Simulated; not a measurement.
## Cs2SnBr6 (Fm-3m): a many-body input that goes wrong, and its mend

What is wrong with this input for Cs2SnBr6 (Fm-3m)?

Main program and level: unnamed code; G0W0 on LDA, plane waves, PAW.

### Step 1. The starting structure

The structure is cubic, space group Fm-3m (No. 225). Conventional cell: a = 10.986 Å, b = 10.986 Å, c = 10.986 Å, α = 90.00°, β = 90.00°, γ = 90.00°. Cs has 12 Br at 3.89 Å nearest. Nearest to Sn lie 6 Br at 2.63 Å. Br has 1 Sn at 2.63 Å and 4 Cs at 3.89 Å nearest. Farther neighbours and most contacts between anions are not listed.

The cell and positions are those that the Materials Project relaxed with its own functionals (PBE, PBE+U or r2SCAN), kept fixed. Spin-orbit coupling is left out unless a step names it. The default PAW set here is soft_2. Its files were made with PBE.

### Step 2. First try

File input.yaml:

```yaml
crystal:
  lattice:
    - [0.0, 5.4931416073, 5.4931416073]
    - [5.4931416073, 0.0, 5.4931416073]
    - [5.4931416073, 5.4931416073, 0.0]
  atoms:
    - { symbol: Cs, position: [0.75, 0.75, 0.75] }
    - { symbol: Cs, position: [0.25, 0.25, 0.25] }
    - { symbol: Sn, position: [0.0, 0.0, 0.0] }
    - { symbol: Br, position: [0.23935161, 0.23935161, 0.76064839] }
    - { symbol: Br, position: [0.76064839, 0.76064839, 0.23935161] }
    - { symbol: Br, position: [0.76064839, 0.23935161, 0.23935161] }
    - { symbol: Br, position: [0.23935161, 0.76064839, 0.23935161] }
    - { symbol: Br, position: [0.23935161, 0.76064839, 0.76064839] }
    - { symbol: Br, position: [0.76064839, 0.23935161, 0.76064839] }
kpoints:
  mp_grid: { grid: [1, 1, 1] }
hamiltonian:
  xc: lda
scf:
  occupations: { method: fixed }
gw:
  n_empty_bands: 349
  ecut_chi: 60
  qp_bands: [v3, c3]
  qp_kpoints: band_edges
  screening: { model: contour_deformation }
```

Run with:

```bash
dft run input.yaml --threads 3 --pin off --max-ram 92160MiB --backend cuda --events-out ev --progress --plain --runs-dir out --devices 1 --max-vram 13GiB  # rebuilt from the run's record
```

Numbers of over 12 decimals in the logs are rounded to 6 here.

Output:

```text
GPUs: using 1 of 1 available (devices: 1).
Engine: dft, x86_64-unknown-linux-gnu
Pseudopotentials: kind: paw
Pseudopotential: Cs, paw, valence charge 9, recommended cutoff 420 eV (normal), Cs.paw
Pseudopotential: Sn, paw, valence charge 14, recommended cutoff 420 eV (normal), Sn.paw
Pseudopotential: Br, paw, valence charge 7, recommended cutoff 420 eV (normal), Br.paw
Functional definition: SPW92
  exchange = slater_x
  correlation = pw_c
device memory: the entry about to start is reckoned to put 1.7 GiB on a device that reports 26.5 GiB free (of which the cap on the GPU budget leaves the run 13.0 GiB)
GPU FFT provider: cuFFT
GPU libraries: cuBLAS 13.8.2, cuFFT 12.4.0, cuSOLVER 12.3.4
Crystal: 9 atoms, lattice volume = 331.507 Å³
Basis set: ecut = 420 eV, 6423 PW (Γ)
Bands: 46, of which v1, the nominal top of the filled ones, is band 37 counted from 1 (36 counted from 0)
Symmetry: 48 space group operations
Space group: Fm-3m (ITA 225), of the structure as read, at distance tolerance 6.9e-5 Å
k-points: 1
Non-local potential: Cs, projectors of the file, l = 0: 3, l = 1: 2, l = 2: 2, l = 3: 2
Non-local potential: Sn, projectors of the file, l = 0: 2, l = 1: 2, l = 2: 2, l = 3: 2
Non-local potential: Br, projectors of the file, l = 0: 2, l = 1: 2, l = 2: 2
PAW form: soft (Blöchl's): semilocal exchange-correlation on the pseudo side does not see the compensation charge
PAW frozen core: Cs, regenerated for the run's functional, and the local potential with it (the file was generated under x = pbe(κ = 0.804, μ = 0.219515), c = pbe(β = 0.066725))
PAW frozen core: Sn, regenerated for the run's functional, and the local potential with it (the file was generated under x = pbe(κ = 0.804, μ = 0.219515), c = pbe(β = 0.066725))
PAW frozen core: Br, regenerated for the run's functional, and the local potential with it (the file was generated under x = pbe(κ = 0.804, μ = 0.219515), c = pbe(β = 0.066725))
PAW one-centre angular grid: Cs, 194 points (default); XC on 64 Gauss nodes
PAW one-centre angular grid: Sn, 590 points (default); XC on 64 Gauss nodes
PAW one-centre angular grid: Br, 110 points (default); XC on 64 Gauss nodes
Initial density: superposition of atomic densities (neutral atoms: chi_scale 0, normalization atom), corrected by the library's trained network
Initial wavefunctions: pseudopotential atomic-orbital guess
GPU buffer pool allocated for 157464 grid points (all kernels)
GPU transforms: local potential and band sums: pruned to the plane-wave sphere, on 50×50×50
Functional: x = slater, c = lda
SCF iter   1: F=—  HF=-33058.719593 eV  |F-HF|=—  |Δ(HF+E_count)|=         —  Δρ=8.04e-3  dr2=3.75e-1  ethr=1.77e-3  ⟨swp⟩=5.0  Hψ=191  notcnv=0  defer=4
preconditioner: auto → Resta (q_TF=auto, 2.125 Å⁻¹)  ε∞=3.6  [insulator: Δε(μ)=1.199 eV  Ē_g=9.789 eV  n_scr=58 (ndim 8)  ℏωp=15.8 eV  f_vac=0.030  ε∞_Penn≈3.6]
SCF iter   2: F=—  HF=-33058.594242 eV  |F-HF|=—  |Δ(HF+E_count)|=   1.25e-1  Δρ=3.39e-3  dr2=9.18e-2  ethr=5.07e-4  ⟨swp⟩=2.0  Hψ=64  notcnv=0  defer=6
SCF iter   3: F=—  HF=-33058.565520 eV  |F-HF|=—  |Δ(HF+E_count)|=   2.87e-2  Δρ=8.33e-4  dr2=3.25e-3  ethr=1.24e-4  ⟨swp⟩=3.0  Hψ=105  notcnv=0  defer=7
SCF iter   4: F=—  HF=-33058.566459 eV  |F-HF|=—  |Δ(HF+E_count)|=   9.39e-4  Δρ=2.28e-4  dr2=5.52e-4  ethr=4.39e-6  ⟨swp⟩=3.0  Hψ=84  notcnv=0  defer=7
SCF iter   5: F=—  HF=-33058.566615 eV  |F-HF|=—  |Δ(HF+E_count)|=   1.55e-4  Δρ=6.53e-5  dr2=2.63e-5  ethr=7.47e-7  ⟨swp⟩=2.0  Hψ=83  notcnv=0  defer=7
SCF iter   6: F=—  HF=-33058.566639 eV  |F-HF|=—  |Δ(HF+E_count)|=   2.43e-5  Δρ=1.59e-5  dr2=2.19e-6  ethr=3.56e-8  ⟨swp⟩=2.0  Hψ=80  notcnv=0  defer=5
SCF iter   7: F=—  HF=-33058.566642 eV  |F-HF|=—  |Δ(HF+E_count)|=   2.61e-6  Δρ=3.81e-6  dr2=1.36e-7  ethr=2.96e-9  ⟨swp⟩=2.0  Hψ=60  notcnv=0  defer=6
SCF iter   8: F=-33058.566642 eV  HF=-33058.566642 eV  |F-HF|=3.19e-9  |Δ(HF+E_count)|=   1.34e-7  Δρ=1.28e-6  dr2=8.94e-9  ethr=1.35e-10  ⟨swp⟩=14.0  Hψ=215  notcnv=0
SCF 1 converged in 8 iterations: F = -33058.566642 eV  dr2 = 8.94e-9
[...]
device memory: the entry about to start is reckoned to put 2.0 GiB on a device that reports 27.0 GiB free (of which the cap on the GPU budget leaves the run 13.0 GiB)
NSCF: frozen V_eff on 1 k-points
[...]
device memory: the entry about to start is reckoned to put 1.7 GiB on a device that reports 27.0 GiB free (of which the cap on the GPU budget leaves the run 13.0 GiB)
NSCF: frozen V_eff on 1 k-points
G₀W₀ screening: q 1/1
G₀W₀ self-energy: k 1/1
device memory: the entry about to start is reckoned to put 1.3 GiB on a device that reports 26.1 GiB free (of which the cap on the GPU budget leaves the run 13.0 GiB)
NSCF: frozen V_eff on 1 k-points
device memory: the entry about to start is reckoned to put 1.3 GiB on a device that reports 26.1 GiB free (of which the cap on the GPU budget leaves the run 13.0 GiB)
NSCF: frozen V_eff on 1 k-points
device memory: the entry about to start is reckoned to put 1.3 GiB on a device that reports 26.1 GiB free (of which the cap on the GPU budget leaves the run 13.0 GiB)
NSCF: frozen V_eff on 1 k-points
device memory: the entry about to start is reckoned to put 1.3 GiB on a device that reports 26.1 GiB free (of which the cap on the GPU budget leaves the run 13.0 GiB)
NSCF: frozen V_eff on 1 k-points
SCF converged after 8 iterations
Free energy (F): -33058.566642 eV
Harris-Foulkes:  -33058.566642 eV  (|F-HF|=3.19e-9)
Internal energy: -33058.566642 eV  (E = F + TS)
E sigma→0 (E₀):  -33058.566642 eV
Fermi energy:    2.579810 eV
--- Per-component energies (eV) ---
  E_band       = -390.378141
  E_kinetic    = 1296.152872
  E_local      = -3767.059590  (includes V_loc(G=0)·N_el)
  E_nonlocal   = 471.289951
  E_hartree    = 1540.127746
  E_xc         = -2296.033733
  E_vxc        = -986.299052  (∫ρ·V_xc dr)
  E_paw        = -26771.363248  (= ΣΔE_a)
  E_vpaw       = -484.718318  (= ΣTr[D̂ρ^β])
  E_aug_tail   = -0.000005  (compensation charges beyond the density's cutoff)
  E_ewald      = -3533.885714
  E_core_change = 2.205079  (= ΣΔE_core)
  E_smearing   = -0.000000  (= −TS)
  E_closure    = 0.000000  (closes the sum)
  Σ components = -33058.566642   (vs F -33058.566642, Δ=0.00e0)
--- Band table (eV) ---
  k-point 0: bands = [... 33 lower, 2.1529, 2.5798, 2.5798, 2.5798, 3.6969, 6.9833, 7.4318, 7.4318, ... 5 higher]
--- G₀W₀: contour deformation, 6 samples at zero and on the imaginary axis and 1 off it, 1 q-point, 349 empty bands' worth ---
  eigenvalues of the whole cell's RPA ε∞ on this k-mesh (on a slab, of 1 + 4πα/V) = 8.7223, 8.7223, 8.7223; static W/v taken at q = 0 is 0.114649
  gw.qp_kpoints: band_edges: 1 of 1 stored k-point solved, in 1 pass; an edge of the gap read off the rows below is read off those points alone
    ik  band        ε_KS         Σx   Σc(E_QP)       V_xc       Z   E_QP_lin       E_QP  E_QP is
     0    35      2.5798   -20.4778     3.6049   -16.3634  0.7010     2.0520     2.0702  root
     0    36      2.5798   -20.4778     3.6049   -16.3634  0.7010     2.0520     2.0702  root
     0    37      2.5798   -20.4778     3.6049   -16.3634  0.7010     2.0520     2.0702  root
     0    38      3.6969   -10.1062    -3.7631   -14.6378  0.7281     4.5030     4.4654  root
     0    39      6.9833    -4.1575    -4.2871    -8.9802  0.7544     7.5362     7.5189  root
     0    40      7.4318    -6.4426    -4.4686   -11.6498  0.7417     8.2069     8.1704  root
```

Run time: 7.7 s. Hardware: 1 × NVIDIA H100 80GB HBM3 (shared by 6 runs) with 3 threads of AMD EPYC 7R13 (Zen 3), shared host; peak memory 1.2 GiB.

**What went wrong?**

The run ended normally, though the input holds a fault or crude settings.

The fault: one k-point. One point can't sample the density or the screening of a small cell, and the band edges may lie elsewhere in the zone.

It printed a gap of 2.40 eV, which is an artefact of the settings.

### Step 3. A better input

Now the one-shot GW correction: screening in the RPA, then the self-energy of the levels asked for.

Edit input.yaml of step 2 so:

```diff
@@ -16,3 +16,3 @@
 kpoints:
-  mp_grid: { grid: [1, 1, 1] }
+  mp_grid: { grid: [2, 2, 2] }
 hamiltonian:
@@ -22,4 +22,4 @@
 gw:
-  n_empty_bands: 349
-  ecut_chi: 60
+  n_empty_bands: 459
+  ecut_chi: 72
   qp_bands: [v3, c3]
```

Output:

```text
GPUs: using 1 of 1 available (devices: 1).
[...]
GPU FFT provider: cuFFT
GPU libraries: cuBLAS 13.8.2, cuFFT 12.4.0, cuSOLVER 12.3.4
Crystal: 9 atoms, lattice volume = 331.507 Å³
Basis set: ecut = 420 eV, 6423 PW (Γ)
Bands: 46, of which v1, the nominal top of the filled ones, is band 37 counted from 1 (36 counted from 0)
[... 1 set-up line as in the run before ...]
[...]
k-points: 3 of 8
[...]
GPU buffer pool allocated for 157464 grid points (all kernels)
[...]
SCF iter   1: F=—  HF=-33063.391787 eV  |F-HF|=—  |Δ(HF+E_count)|=         —  Δρ=4.29e-3  dr2=3.76e-2  ethr=1.77e-3  ⟨swp⟩=5.0  Hψ=549  notcnv=0  defer=18
[...]
SCF iter   7: F=-33063.386157 eV  HF=-33063.386157 eV  |F-HF|=2.26e-8  |Δ(HF+E_count)|=   1.36e-7  Δρ=2.74e-6  dr2=5.39e-8  ethr=1.35e-10  ⟨swp⟩=16.3  Hψ=827  notcnv=0
SCF 1 converged in 7 iterations: F = -33063.386157 eV  dr2 = 5.39e-8
[...]
1    35      1.9814   -19.6803     2.8186   -15.9940  0.7488     1.0751     1.1138  root
     1    36      1.9979   -19.7646     2.6752   -16.2876  0.7496     1.1653     1.1960  root
     1    37      1.9979   -19.7646     2.6752   -16.2876  0.7496     1.1653     1.1960  root
     1    38      4.3378   -12.4232    -2.9608   -16.5096  0.7781     5.5546     5.4634  root ?
     1    39      6.9247    -7.0889    -3.7198   -11.8213  0.7960     7.9886     7.9373  root
     1    40      8.2047    -4.8535    -3.6961    -9.5124  0.8106     9.2154     9.1675  root
     2    35      1.6048   -19.3088     2.7593   -15.7236  0.7440     0.7431     0.7789  root
     2    36      1.6048   -19.3088     2.7593   -15.7236  0.7440     0.7431     0.7789  root
     2    37      2.2168   -19.9511     2.7563   -16.3565  0.7518     1.3446     1.3785  root
     2    38      4.5825   -12.8579    -3.0242   -17.0322  0.7760     5.8418     5.7325  root ?
     2    39      8.0541    -8.5115    -4.1021   -13.7607  0.7764     9.3181     9.2012  root ?
     2    40      8.0541    -8.5115    -4.1021   -13.7607  0.7764     9.3181     9.2012  root ?
[key lines of the parts left out:]
SCF converged after 7 iterations
Free energy (F): -33063.386157 eV
Fermi energy:    2.238090 eV
```

It took 8.6 s on 1 × NVIDIA H100 80GB HBM3 (shared by 6 runs) with 3 threads; peak memory 1.5 GiB; 11 s of CPU time.

Numbers from this step:

- bands summed: 496
- RPA ε∞ on this mesh (eigenvalues): 3.857, 3.857, 3.857
- plane waves in the screening matrix: 459
- q-points in the mesh: 8
- G0W0 gap on the mesh: 3.088 eV
- k of the valence top: 0, 0, 0
- k of the conduction bottom: 0, 0, 0
- starting gap on the mesh: 1.230 eV
- Z at the valence top: 0.7519
- Z at the conduction bottom: 0.7840
- least direct G0W0 gap on the computed points: 3.088 eV

The gap on the mesh goes from 1.23 eV to 3.09 eV, a correction of +1.86 eV. Between the two edge states, bare exchange in place of the xc potential would open the gap by 7.39 eV, and correlation takes back 5.53 eV.

### Step 4. What came out

| Property | Result |
| --- | --- |
| first try | converged after 7.7 s |
| better run | G0W0 gap on the mesh 3.09 eV (2×2×2 mesh, 459 empty bands, screening to 72 eV) |

The second run differs in: mesh, empty bands and screening cutoff (eV). Bands and cutoff are finite, so the gap is not at the basis limit. The miss can reach some tenths of an eV and take either sign; the mesh is an error of its own. The 2×2×2 mesh is coarse for this cell (its supercell is 16 Å along the shortest edge). The RPA ε∞ on it, from the LDA start, is 3.86; such meshes misread the long-range screening, most where the gap is narrow. The many-body steps are scalar-relativistic: spin-orbit coupling is not in them.

[Paths, hosts, dates, memory and timing lines, banners, echoed tables and standing remarks are left out of the program output.]

[Logs are printed without paths, hosts, clocks, repeated set-up lines and the standing remarks that a program may print on its own settings, such as how far it seeks lower states.]

[Runs of the session that timed out or met a known fault of the program may be left out.]

[Cells called generated may have been cut or substituted from an entry of the Crystallography Open Database or the Materials Project.]

[Hosts, paths, dates, database ids (printed as entryN), source tags and the programs' standing remarks are cut or masked in the printed files.]
